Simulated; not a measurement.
# P_i (6-fold void) in BP (F-43m), charge −1

How does the lattice of BP (F-43m) respond to P_i (6-fold void) at charge −1, and which states lie at the filling edge? The model is a cell of 54 host atoms with 1 P put in.

Method: plane-wave PAW DFT, r2SCAN; relaxation and single points of a defect supercell at fixed charge in a uniform background.

## Step 1: Set-up

The cell holds 55 atoms: 27 B and 28 P. Cell: a = 9.623 Å, b = 9.623 Å, c = 9.623 Å, α = 60.0°, β = 60.0°, γ = 60.0°. It derives from BP (space group F-43m). Nearest the centre at fractional (0.792, 0.125, 0.292): P55 at 0.00 Å, P38 at 1.88 Å, B3 at 1.88 Å, B45 at 1.88 Å, P50 at 1.88 Å, P20 at 1.88 Å, B39 at 1.88 Å, P52 at 2.95 Å. The cell carries charge −1.

As a file:

```xyz
55
Lattice="0.0000 6.8046 6.8046 6.8046 0.0000 6.8046 6.8046 6.8046 0.0000" Properties=species:S:1:pos:R:3 pbc="T T T"
B     0.0000    0.0000    0.0000
P     3.4023    3.4023    3.4023
B     2.2682    2.2682    0.0000
P     5.6705    5.6705    3.4023
B     4.5364    4.5364    0.0000
P     7.9386    7.9386    3.4023
B     2.2682    0.0000    2.2682
P     5.6705    3.4023    5.6705
B     4.5364    2.2682    2.2682
P     7.9386    5.6705    5.6705
B     6.8046    4.5364    2.2682
P    10.2068    7.9386    5.6705
B     4.5364    0.0000    4.5364
P     7.9386    3.4023    7.9386
B     6.8046    2.2682    4.5364
P    10.2068    5.6705    7.9386
B     9.0727    4.5364    4.5364
P    12.4750    7.9386    7.9386
B     0.0000    2.2682    2.2682
P     3.4023    5.6705    5.6705
B     2.2682    4.5364    2.2682
P     5.6705    7.9386    5.6705
B     4.5364    6.8046    2.2682
P     7.9386   10.2068    5.6705
B     2.2682    2.2682    4.5364
P     5.6705    5.6705    7.9386
B     4.5364    4.5364    4.5364
P     7.9386    7.9386    7.9386
B     6.8046    6.8046    4.5364
P    10.2068   10.2068    7.9386
B     4.5364    2.2682    6.8046
P     7.9386    5.6705   10.2068
B     6.8046    4.5364    6.8046
P    10.2068    7.9386   10.2068
B     9.0727    6.8046    6.8046
P    12.4750   10.2068   10.2068
B     0.0000    4.5364    4.5364
P     3.4023    7.9386    7.9386
B     2.2682    6.8046    4.5364
P     5.6705   10.2068    7.9386
B     4.5364    9.0727    4.5364
P     7.9386   12.4750    7.9386
B     2.2682    4.5364    6.8046
P     5.6705    7.9386   10.2068
B     4.5364    6.8046    6.8046
P     7.9386   10.2068   10.2068
B     6.8046    9.0727    6.8046
P    10.2068   12.4750   10.2068
B     4.5364    4.5364    9.0727
P     7.9386    7.9386   12.4750
B     6.8046    6.8046    9.0727
P    10.2068   10.2068   12.4750
B     9.0727    9.0727    9.0727
P    12.4750   12.4750   12.4750
P     2.8352    7.3716    6.2375
```

Screening for the image-charge correction: ε∞ = 9.31, ε0 = 9.42, computed on the host (DFPT, PBEsol, on the r2SCAN cell), and a cell off the functional's own equilibrium shifts the ionic part.

The cell's shortest repeat is 9.6 Å.

Spin is on, and the cell's moment is fixed at 2 μB.

## Step 2: Relaxing the atoms, r2SCAN

Each atom starts 0.05 Å or so off its site in a random direction: a symmetric start keeps its symmetry, and would miss off-centre moves and Jahn–Teller distortions. Forces are taken on a 2×2×2 shifted mesh. The cell holds 1 electron more than the neutral one, with a uniform background that keeps it neutral on the whole. The moment is locked at 2 μB to get this spin state; other moments, where tried, are runs of their own.

qm1_M2.relax/input.yaml

```yaml
crystal:
  lattice:
    - [0.0, 2.26818541, 2.26818541]
    - [2.26818541, 0.0, 2.26818541]
    - [2.26818541, 2.26818541, 0.0]
  atoms:
    - { symbol: B, position: [0.0, 0.0, 0.0] }
    - { symbol: P, position: [0.75, 0.75, 0.75] }
  supercell: [3, 3, 3]
  defects:
    - { interstitial: { symbol: P, position: [0.791667, 0.125, 0.291667] } }
total_charge: -1
basis:
  ecutwfc: 500
  xc_grid: 2
hamiltonian:
  xc: r2scan
  pseudopotentials: { kind: paw, paw: { folder: soft_1 } }
kpoints:
  mp_grid: { grid: [2, 2, 2], shift: [0.5, 0.5, 0.5] }
magnetization:
  spin_polarized: true
  initial_magnetization: 2
  spin_locking: { lock_magnetization: hard }
scf:
  occupations: { method: fixed }
  max_iter: 100
output:
  forces: true
  charged_corrections: { epsilon: 9.31, static_epsilon: 9.42 }
relax:
  f_tol: 0.02
  max_steps: 80
  random_displacement: { amplitude: 0.05, seed: 9553 }
checkpoint:
  write: "../qm1_M2.relax.run"
  compress: false
  write_wavefunctions: true
  write_every: 100000
```

On the command line:

```sh
dft run input.yaml --threads 4 --pin off --max-ram 7536MiB --backend cpu --events-out ev --progress --plain --runs-dir out
```

Numbers of over 12 decimals in the logs are rounded to 6 here.

Log:

```text
[... repeated set-up lines and file paths are left out, and long positions are rounded to six places ...]
Warning: This run holds its total moment fixed (magnetization.spin_locking.lock_magnetization: hard) and mixes its density by anderson or broyden (scf.mixing.algorithm, typed or taken by auto). [...]
Engine: dft, x86_64-unknown-linux-gnu
Pseudopotentials: kind: paw
Pseudopotential: B, paw, valence charge 3, recommended cutoff 500 eV (meta_gga), soft_1/B.paw
Pseudopotential: P, paw, valence charge 5, recommended cutoff 500 eV (meta_gga), soft_1/P.paw
Functional definition: r2SCAN
  parameter k0 = 0.174
  parameter k1 = 0.065
  parameter a1 = 4.9479
  exchange = r2scan_x(k0 = k0, k1 = k1, a1 = a1)
  correlation = r2scan_c
Crystal: 55 atoms, lattice volume = 630.129 Å³
Basis set: ecut = 500 eV, 16049 PW (Γ), exchange–correlation on 144×144×144 points (8 copies of the dense FFT grid, shifted against one another)
Bands: 167, of which v1, the nominal top of the filled ones, is band 111 counted from 1 (110 counted from 0)
Symmetry: 1 space group operations
k-points: 4 of 8 (time reversal used)
Non-local potential: B, projectors of the file, l = 0: 2, l = 1: 2, l = 2: 1
Non-local potential: P, projectors of the file, l = 0: 2, l = 1: 2, l = 2: 1
PAW form: soft (Blöchl's): semilocal exchange-correlation on the pseudo side does not see the compensation charge
PAW frozen core: B, regenerated for the run's functional (the file was generated under x = pbe(κ = 0.804, μ = 0.219515), c = pbe(β = 0.066725))
PAW frozen core: P, regenerated for the run's functional (the file was generated under x = pbe(κ = 0.804, μ = 0.219515), c = pbe(β = 0.066725))
PAW one-centre angular grid: B, 302 points (default); XC on 223 of its mesh's 2233 points in the sphere
PAW one-centre angular grid: P, 302 points (default); XC on 160 Gauss nodes
Initial density: superposition of atomic densities (chi_scale 0.1, normalization cell)
Starting moments: Σ|m| = 2 μB on 55 of 55 sites
Initial wavefunctions: pseudopotential atomic-orbital guess
Functional: x = r2scan, c = r2scan; τ floored in thin density (d = 2e-4 eV/Å³)
SCF iter   1: F=—  HF=-25494.219994 eV  |F-HF|=—  |Δ(HF+E_count)|=         —  Δρ=4.25e-2 (↑4.25e-2 ↓4.24e-2)  dr2=5.01e1  dr2_τ=1.52e0  dr2_m=5.09e-2  M=2.000 μB ∫|m|=2.000 μB  β_m=1.20  ethr=3.10e-3  ⟨swp⟩=6.8  Hψ=5170  notcnv=0  defer=414
preconditioner: auto → Resta (q_TF=auto, 2.293 Å⁻¹)  ε∞=4.5  [insulator: Δε(μ)=0.027 eV  Ē_g=11.768 eV  n_scr=136 (ndim 8)  ℏωp=22.0 eV  f_vac=0.000  ε∞_Penn≈4.5]
spin=Collinear: Resta preconditioning applied to the charge; magnetization (m = ρ↑ − ρ↓) channel mixes plain (no charge-response kernel on spin).
SCF iter   2: F=—  HF=-25487.748126 eV  |F-HF|=—  |Δ(HF+E_count)|=    6.47e0  Δρ=2.92e-2 (↑2.92e-2 ↓2.92e-2)  dr2=2.22e1  dr2_τ=4.78e-2  dr2_m=1.22e-3  M=2.000 μB ∫|m|=2.024 μB  β_m=1.20  ethr=3.10e-3  ⟨swp⟩=2.5  Hψ=2221  notcnv=0  defer=423  κ⁻¹=1.0e0(r=1)
SCF iter   3: F=—  HF=-25484.396434 eV  |F-HF|=—  |Δ(HF+E_count)|=    3.35e0  Δρ=1.06e-2 (↑1.04e-2 ↓1.06e-2)  dr2=2.58e0  dr2_τ=1.07e-2  dr2_m=4.96e-3  M=2.000 μB ∫|m|=2.054 μB  β_m=1.20  ethr=3.10e-3  ⟨swp⟩=3.1  Hψ=1919  notcnv=0  defer=418  κ⁻¹=6.5e-2(r=2)
SCF iter   4: F=—  HF=-25484.292423 eV  |F-HF|=—  |Δ(HF+E_count)|=   1.04e-1  Δρ=5.37e-3 (↑5.37e-3 ↓5.29e-3)  dr2=7.43e-1  dr2_τ=2.52e-3  dr2_m=3.46e-4  M=2.000 μB ∫|m|=2.029 μB  β_m=1.20  ethr=1.16e-3  ⟨swp⟩=2.9  Hψ=2079  notcnv=0  defer=428  κ⁻¹=1.0e-2(r=3)
SCF iter   5: F=—  HF=-25484.254869 eV  |F-HF|=—  |Δ(HF+E_count)|=   3.76e-2  Δρ=1.43e-3 (↑1.31e-3 ↓1.43e-3)  dr2=5.99e-2  dr2_τ=2.75e-4  dr2_m=5.20e-4  M=2.000 μB ∫|m|=2.022 μB  β_m=1.20  ethr=3.34e-4  ⟨swp⟩=3.9  Hψ=2116  notcnv=0  defer=431  κ⁻¹=6.4e-4(r=4)
SCF iter   6: F=—  HF=-25484.262920 eV  |F-HF|=—  |Δ(HF+E_count)|=   8.05e-3  Δρ=6.98e-4 (↑6.98e-4 ↓6.94e-4)  dr2=7.97e-3  dr2_τ=1.14e-4  dr2_m=5.98e-5  M=2.000 μB ∫|m|=2.028 μB  β_m=1.20  ethr=2.70e-5  ⟨swp⟩=3.4  Hψ=1931  notcnv=0  defer=432  κ⁻¹=1.6e-4(r=5)
SCF iter   7: F=—  HF=-25484.265094 eV  |F-HF|=—  |Δ(HF+E_count)|=   2.17e-3  Δρ=3.75e-4 (↑3.74e-4 ↓3.75e-4)  dr2=1.80e-3  dr2_τ=5.55e-5  dr2_m=1.03e-5  M=2.000 μB ∫|m|=2.026 μB  β_m=1.20  ethr=3.59e-6  ⟨swp⟩=2.1  Hψ=2025  notcnv=0  defer=432  κ⁻¹=2.4e-5(r=6)
SCF iter   8: F=—  HF=-25484.266023 eV  |F-HF|=—  |Δ(HF+E_count)|=   9.29e-4  Δρ=1.53e-4 (↑1.47e-4 ↓1.53e-4)  dr2=2.68e-4  dr2_τ=6.39e-6  dr2_m=7.78e-6  M=2.000 μB ∫|m|=2.024 μB  β_m=1.20  ethr=8.12e-7  ⟨swp⟩=2.4  Hψ=1841  notcnv=0  defer=432  κ⁻¹=6.0e-6(r=7)
SCF iter   9: F=—  HF=-25484.266230 eV  |F-HF|=—  |Δ(HF+E_count)|=   2.07e-4  Δρ=5.06e-5 (↑4.95e-5 ↓5.06e-5)  dr2=4.13e-5  dr2_τ=3.82e-7  dr2_m=1.03e-6  M=2.000 μB ∫|m|=2.025 μB  β_m=1.20  ethr=1.21e-7  ⟨swp⟩=2.5  Hψ=1837  notcnv=0  defer=432  κ⁻¹=2.1e-6(r=8)
SCF iter  10: F=—  HF=-25484.266253 eV  |F-HF|=—  |Δ(HF+E_count)|=   2.29e-5  Δρ=1.52e-5 (↑1.46e-5 ↓1.52e-5)  dr2=4.51e-6  dr2_τ=1.02e-7  dr2_m=2.38e-7  M=2.000 μB ∫|m|=2.025 μB  β_m=1.20  ethr=4.50e-9  ⟨swp⟩=5.9  Hψ=4404  notcnv=0  κ⁻¹=3.6e-7(r=8)
SCF iter  11: F=-25484.266252 eV  HF=-25484.266252 eV  |F-HF|=8.39e-7  |Δ(HF+E_count)|=   4.25e-7  Δρ=6.81e-6 (↑6.24e-6 ↓6.81e-6)  dr2=7.56e-7  dr2_τ=4.18e-8  dr2_m=2.08e-8  M=2.000 μB ∫|m|=2.025 μB  ethr=2.03e-9  ⟨swp⟩=4.5  Hψ=3472  notcnv=0
SCF 1 converged in 11 iterations: F = -25484.266252 eV  dr2 = 7.56e-7
  greatest PAW one-centre occupation: 0.840 electrons in one spin orbital (limit 2), on the P atom at site 54 (counted from 0), in its partial waves of l = 0
relax step   1: F+E_penalty+E_count = -25484.26625164 eV  Δ(F+E_penalty+E_count) = +0.000e0 eV  max|allowed force component| = 8.989e0 eV/Å  Δτ_max = 0.0000 Å  (11 SCF iters, dr2 threshold 1.00e-5 eV, accepted)
[... the SCF cycles and remarks between the steps are left out from here to the last step ...]
relax step   2: F+E_penalty+E_count = -25487.75879005 eV  Δ(F+E_penalty+E_count) = -3.493e0 eV  max|allowed force component| = 3.948e0 eV/Å  Δτ_max = 0.1508 Å  (8 SCF iters, dr2 threshold 1.00e-4 eV, accepted)
relax step   3: F+E_penalty+E_count = -25488.85524343 eV  Δ(F+E_penalty+E_count) = -1.096e0 eV  max|allowed force component| = 9.885e-1 eV/Å  Δτ_max = 0.2000 Å  (8 SCF iters, dr2 threshold 1.00e-4 eV, accepted)
relax step   4: F+E_penalty+E_count = -25489.20931686 eV  Δ(F+E_penalty+E_count) = -3.541e-1 eV  max|allowed force component| = 6.545e-1 eV/Å  Δτ_max = 0.2000 Å  (8 SCF iters, dr2 threshold 6.13e-5 eV, accepted)
[...]
SCF iter   2: F=—  HF=-25490.156085 eV  |F-HF|=—  |Δ(HF+E_count)|=   5.62e-5  Δρ=5.45e-5 (↑5.37e-5 ↓5.45e-5)  dr2=5.63e-5  dr2_τ=1.02e-7  dr2_m=1.72e-7  M=2.000 μB ∫|m|=2.047 μB  β_m=1.20  ethr=5.20e-8  ⟨swp⟩=2.5  Hψ=2292  notcnv=0  defer=432  κ⁻¹=1.0e0(r=1)
SCF iter   3: F=—  HF=-25490.155871 eV  |F-HF|=—  |Δ(HF+E_count)|=   2.15e-4  Δρ=2.85e-5 (↑2.83e-5 ↓2.85e-5)  dr2=1.30e-5  dr2_τ=3.74e-8  dr2_m=4.36e-8  M=2.000 μB ∫|m|=2.048 μB  β_m=1.20  ethr=2.54e-8  ⟨swp⟩=2.5  Hψ=1741  notcnv=0  defer=432  κ⁻¹=2.2e-1(r=2)
SCF iter   4: F=—  HF=-25490.155872 eV  |F-HF|=—  |Δ(HF+E_count)|=   5.73e-7  Δρ=9.98e-6 (↑9.98e-6 ↓9.82e-6)  dr2=1.81e-6  dr2_τ=5.10e-9  dr2_m=2.10e-8  M=2.000 μB ∫|m|=2.048 μB  β_m=1.20  ethr=5.86e-9  ⟨swp⟩=2.2  Hψ=1682  notcnv=0  defer=432  κ⁻¹=1.4e-2(r=3)
SCF iter   5: F=—  HF=-25490.155872 eV  |F-HF|=—  |Δ(HF+E_count)|=   3.36e-7  Δρ=3.55e-6 (↑3.53e-6 ↓3.55e-6)  dr2=2.19e-7  dr2_τ=1.78e-9  dr2_m=7.64e-9  M=2.000 μB ∫|m|=2.048 μB  β_m=1.20  ethr=8.15e-10  ⟨swp⟩=2.8  Hψ=1841  notcnv=0  defer=432  κ⁻¹=3.5e-3(r=4)
SCF iter   6: F=—  HF=-25490.155872 eV  |F-HF|=—  |Δ(HF+E_count)|=   7.45e-8  Δρ=1.75e-6 (↑1.66e-6 ↓1.75e-6)  dr2=5.87e-8  dr2_τ=2.49e-10  dr2_m=1.32e-9  M=2.000 μB ∫|m|=2.048 μB  β_m=1.20  ethr=4.50e-11  ⟨swp⟩=5.0  Hψ=3591  notcnv=0  κ⁻¹=6.8e-4(r=5)
SCF iter   7: F=-25490.155872 eV  HF=-25490.155872 eV  |F-HF|=3.70e-9  |Δ(HF+E_count)|=   2.02e-8  Δρ=7.41e-7 (↑7.27e-7 ↓7.41e-7)  dr2=1.07e-8  dr2_τ=6.25e-11  dr2_m=2.77e-10  M=2.000 μB ∫|m|=2.048 μB  ethr=2.64e-11  ⟨swp⟩=4.6  Hψ=3554  notcnv=0
SCF 19 converged in 7 iterations: F = -25490.155872 eV  dr2 = 1.07e-8
relax step  19: F+E_penalty+E_count = -25490.15587196 eV  Δ(F+E_penalty+E_count) = -1.214e-4 eV  max|allowed force component| = 8.370e-3 eV/Å  Δτ_max = 0.0041 Å  (7 SCF iters, accepted)
NSCF: frozen V_eff on 4 k-points
the band table was solved once a step of the walk had ended and its energy, with any forces and stress, was formed, with the checks that follow a solve (7845 applications of the Hamiltonian). They found nothing against the state; [...]
iter 1 solved again at ethr=4.82e-12 eV; its pass at ethr=3.10e-3 eV (dr2=1.07e-8 eV) is discarded
SCF iter   1: F=—  HF=-25490.155872 eV  |F-HF|=—  |Δ(HF+E_count)|=         —  Δρ=7.41e-7 (↑7.26e-7 ↓7.41e-7)  dr2=1.07e-8  dr2_τ=6.25e-11  dr2_m=2.76e-10  M=2.000 μB ∫|m|=2.048 μB  β_m=1.20  ethr=4.82e-12  ⟨swp⟩=1.0  Hψ=3736  notcnv=0
SCF iter   2: F=-25490.155872 eV  HF=-25490.155872 eV  |F-HF|=2.26e-9  |Δ(HF+E_count)|=   3.27e-9  Δρ=5.35e-7 (↑5.33e-7 ↓5.35e-7)  dr2=5.81e-9  dr2_τ=2.30e-11  dr2_m=1.82e-11  M=2.000 μB ∫|m|=2.048 μB  ethr=4.82e-12  ⟨swp⟩=3.5  Hψ=2668  notcnv=0
SCF 20 converged in 2 iterations: F = -25490.155872 eV  dr2 = 5.81e-9
NSCF: frozen V_eff on 4 k-points
the band table was solved once a step of the walk had ended and its energy, with any forces and stress, was formed, with the checks that follow a solve (4899 applications of the Hamiltonian). They found nothing against the state; [...]
SCF converged after 2 iterations
Stability not checked: this state was not tested for a lower state beside it, because the mixer in use, unlike msr1, does not test its closes by its own steps (another_mixer; see scf.mixing.algorithm and scf.lower_state_search)
Magnetization: 2.0000 μB (112.0000 up, 110.0000 down)
Absolute magnetization: 2.0498 μB (∫|ρ↑−ρ↓|, with the PAW one-centre terms)
Spin contamination: 0.0074 ħ² per cell (⟨S²⟩ above its minimum at these occupations)
Per-site moments (μB) at R_I (Å): [(0.00610785, 0.808031), (0.012246, 0.781028), (0.036690, 0.777393), [... 52 left out ...]
Free energy (F): -25490.155872 eV
Harris-Foulkes:  -25490.155872 eV  (|F-HF|=2.26e-9)
Internal energy: -25490.155872 eV  (E = F + TS)
E sigma→0 (E₀):  -25490.155872 eV
Fermi energy:    10.781503 (↑ 11.457643, ↓ 9.736081) eV
--- Per-component energies (eV) ---
  E_band       = 589.188664
  E_kinetic    = 3384.568302
  E_local      = -1666.567886  (includes V_loc(G=0)·N_el)
  E_nonlocal   = 1088.430135
  E_hartree    = 486.461798
  E_xc         = -2832.370380
  E_vxc        = -3042.983379  (∫ρ·V_xc dr)
  E_paw        = -18000.221786  (= ΣΔE_a)
  E_vpaw       = -285.872645  (= ΣTr[D̂ρ^β])
  E_aug_tail   = 0.000007  (compensation charges beyond the density's cutoff)
  E_vtau       = 138.690387  (kinetic-family band-sum trace: ∫τ·v_τ [+ j·A + Jᵃ·Aᵃ] dr)
  E_ewald      = -7947.414539
  E_core_change = -3.041523  (= ΣΔE_core)
  E_smearing   = -0.000000  (= −TS)
  E_closure    = 0.000000  (closes the sum)
  E_deformation_potential = -16.632637  (in the stress; not in F)
  Σ components = -25490.155872   (vs F -25490.155872, Δ=0.00e0)
--- Forces (eV/Å), atoms counted from 1 ---
  atom   1  B     -0.00327175     0.00051850     0.00046166
  atom   2  P      0.00212836     0.00495475     0.00302448
  atom   3  B      0.00017582    -0.00150941     0.00143607
  [... 16 atoms left out ...]
  atom  20  P      0.00067345     0.00377019    -0.00121265
  [... 1 atom left out ...]
  atom  22  P      0.00001471     0.00053126    -0.00031047
  [... 15 atoms left out ...]
  atom  38  P      0.00120497     0.00269250     0.00002401
  atom  39  B     -0.00172206    -0.00111572     0.00020057
  [... 1 atom left out ...]
  atom  41  B      0.00100914    -0.00061788    -0.00183837
  [... 3 atoms left out ...]
  atom  45  B     -0.00241680     0.00062125    -0.00038093
  [... 4 atoms left out ...]
  atom  50  P     -0.00019586     0.00197050     0.00055913
  [... 1 atom left out ...]
  atom  52  P      0.00510145    -0.00158873     0.00040102
  [... 2 atoms left out ...]
  atom  55  P      0.00534610    -0.00142223    -0.00411519
  max |Σ_I F_I| component: 2.62e-3 eV/Å
--- Charged-cell corrections in eV (Makov–Payne, q = -1.000 e, ε = 9.420) ---
  F (periodic)     = -25490.155872  (uncorrected; the corrections below are reported, never added to it)
  E_corr1          = +0.257494  (monopole, q²α_M/2εL)
  F Makov-Payne    = -25489.898378  (F + E_corr1; no measured alignment; for a localised charge, not one spread in a band: unchecked)
  no potential alignment in this run, which stands beside a crystal: run the host's input off dft write-host-input, and read the two finished runs by dft place-levels (neither reads a slab, a wire or a sheet, whose cell leaves a vacuum)
--- Band table (eV; the first three rows and the last of 8) ---
  k-point 0 ↑: bands = ["-7.1030", "-6.1131", "-5.6036", "-5.2972", [... 159 left out ...] "16.5871", "16.6963", "16.8122", "16.8967"]
  k-point 1 ↑: bands = ["-6.8764", "-6.3352", "-5.9641", "-5.5823", [... 159 left out ...] "15.9662", "16.0102", "16.0560", "16.1218"]
  [... further k-points left out ...]
--- Relaxed structure (19 steps of the walk, 15 accepted, 0 SCFs on fresh bases) ---
  F+E_penalty+E_count = -25490.15587196 eV   max|allowed force component| = 8.370e-3 eV/Å
  atoms:
    - { symbol: B, position: [-0.002733, -0.003531, 0.004889] }
    - { symbol: P, position: [0.256898, 0.251400, 0.252181] }
    - { symbol: B, position: [-0.007868, -0.039283, 0.353801] }
    [... 16 atoms left out ...]
    - { symbol: P, position: [0.570604, 0.247765, 0.254187] }
    [... 1 atom left out ...]
    - { symbol: P, position: [0.576876, 0.246010, 0.589645] }
    [... 15 atoms left out ...]
    - { symbol: P, position: [1.042358, 0.262467, 0.185406] }
    - { symbol: B, position: [0.660779, -0.005150, 0.337021] }
    [... 1 atom left out ...]
    - { symbol: B, position: [0.661193, -0.004189, 0.671364] }
    [... 3 atoms left out ...]
    - { symbol: B, position: [0.635627, 0.335824, 0.347793] }
    [... 4 atoms left out ...]
    - { symbol: P, position: [0.911957, 0.898382, 0.255456] }
    [... 1 atom left out ...]
    - { symbol: P, position: [0.910592, 0.906314, 0.593197] }
    [... 2 atoms left out ...]
    - { symbol: P, position: [0.848244, 0.185643, 0.280666] }
```

Elapsed: 7.9 min, on 4 threads of Intel Xeon 6975P-C (Granite Rapids), shared host; peak memory 3.6 GiB; 30 min of CPU time.

The steps of the relaxation:

| step | energy less that of the first step (eV) | largest force component (eV/Å) |
| --- | --- | --- |
| 1 | 0.0000 | 8.9889 |
| 2 | -3.4925 | 3.9478 |
| 3 | -4.5890 | 0.9885 |
| 4 | -4.9431 | 0.6545 |
| 5 | -5.2113 | 0.6712 |
| 6 | -5.4220 | 1.2058 |
| 7 | -5.3104 | 1.9070 |
| 8 | -5.6545 | 0.5444 |
| 9 | -5.7712 | 0.2311 |
| 10 | -5.8338 | 0.1492 |
| 11 | -5.8026 | 0.5980 |
| 12 | -5.8600 | 0.2116 |
| 13 | -5.8710 | 0.2009 |
| 14 | -5.8772 | 0.3935 |
| 15 | -5.7950 | 0.6948 |
| 16 | -5.8839 | 0.3555 |
| 17 | -5.8803 | 0.2902 |
| 18 | -5.8895 | 0.0323 |
| 19 | -5.8896 | 0.0084 |

Relaxation steps 7, 11, 15, 17 were tried and not accepted.

The atoms that moved most (Å, from the sites as typed, ahead of the random displacement, the mean shift of all atoms taken out):

| atom | dx | dy | dz | length |
| --- | --- | --- | --- | --- |
| P38 | -0.352 | 0.411 | 0.940 | 1.084 |
| P55 | 0.341 | 0.305 | 0.797 | 0.919 |
| B3 | -0.125 | 0.081 | -0.321 | 0.354 |
| B45 | 0.118 | -0.118 | -0.195 | 0.256 |
| B7 | -0.085 | -0.106 | 0.210 | 0.250 |
| B9 | 0.135 | 0.085 | 0.168 | 0.232 |
| P50 | -0.084 | 0.000 | -0.157 | 0.178 |
| P20 | 0.016 | -0.063 | -0.102 | 0.121 |

The largest force component ends at 0.0084 eV/Å, within the tolerance of 0.02 eV/Å. The energy fell by 5.89 eV, counted from the randomly displaced start.

Neighbours of P55 at the end:

| atom | distance (Å) |
| --- | --- |
| B45 | 1.830 |
| B3 | 1.885 |
| P38 | 1.966 |
| P20 | 2.548 |
| P50 | 2.627 |
| B7 | 2.645 |
| B39 | 2.874 |
| P22 | 2.906 |
| P52 | 2.956 |
| P42 | 2.958 |

Among the bonds that opened: P38–B3 1.96 to 2.68 Å; P38–B45 1.96 to 3.24 Å.

Among the atoms that came to bonding distance: P38–P2 2.39 Å (from 3.21); P38–P6 2.48 Å (from 3.21).

[end of part 1 of 2]

[Logs are printed without paths, hosts, clocks, repeated set-up lines and the standing remarks that a program may print on its own settings, such as how far it seeks lower states.]

[Hosts, paths, dates, database ids (printed as entryN), source tags and the programs' standing remarks are cut or masked in the printed files.]

[A defect's name tells the site on which it was built; relaxed atoms can leave that site.]

[For some hosts the program warned that the k-mesh of the response run may be too coarse for force constants and the static dielectric constant; such warnings are not shown here.]
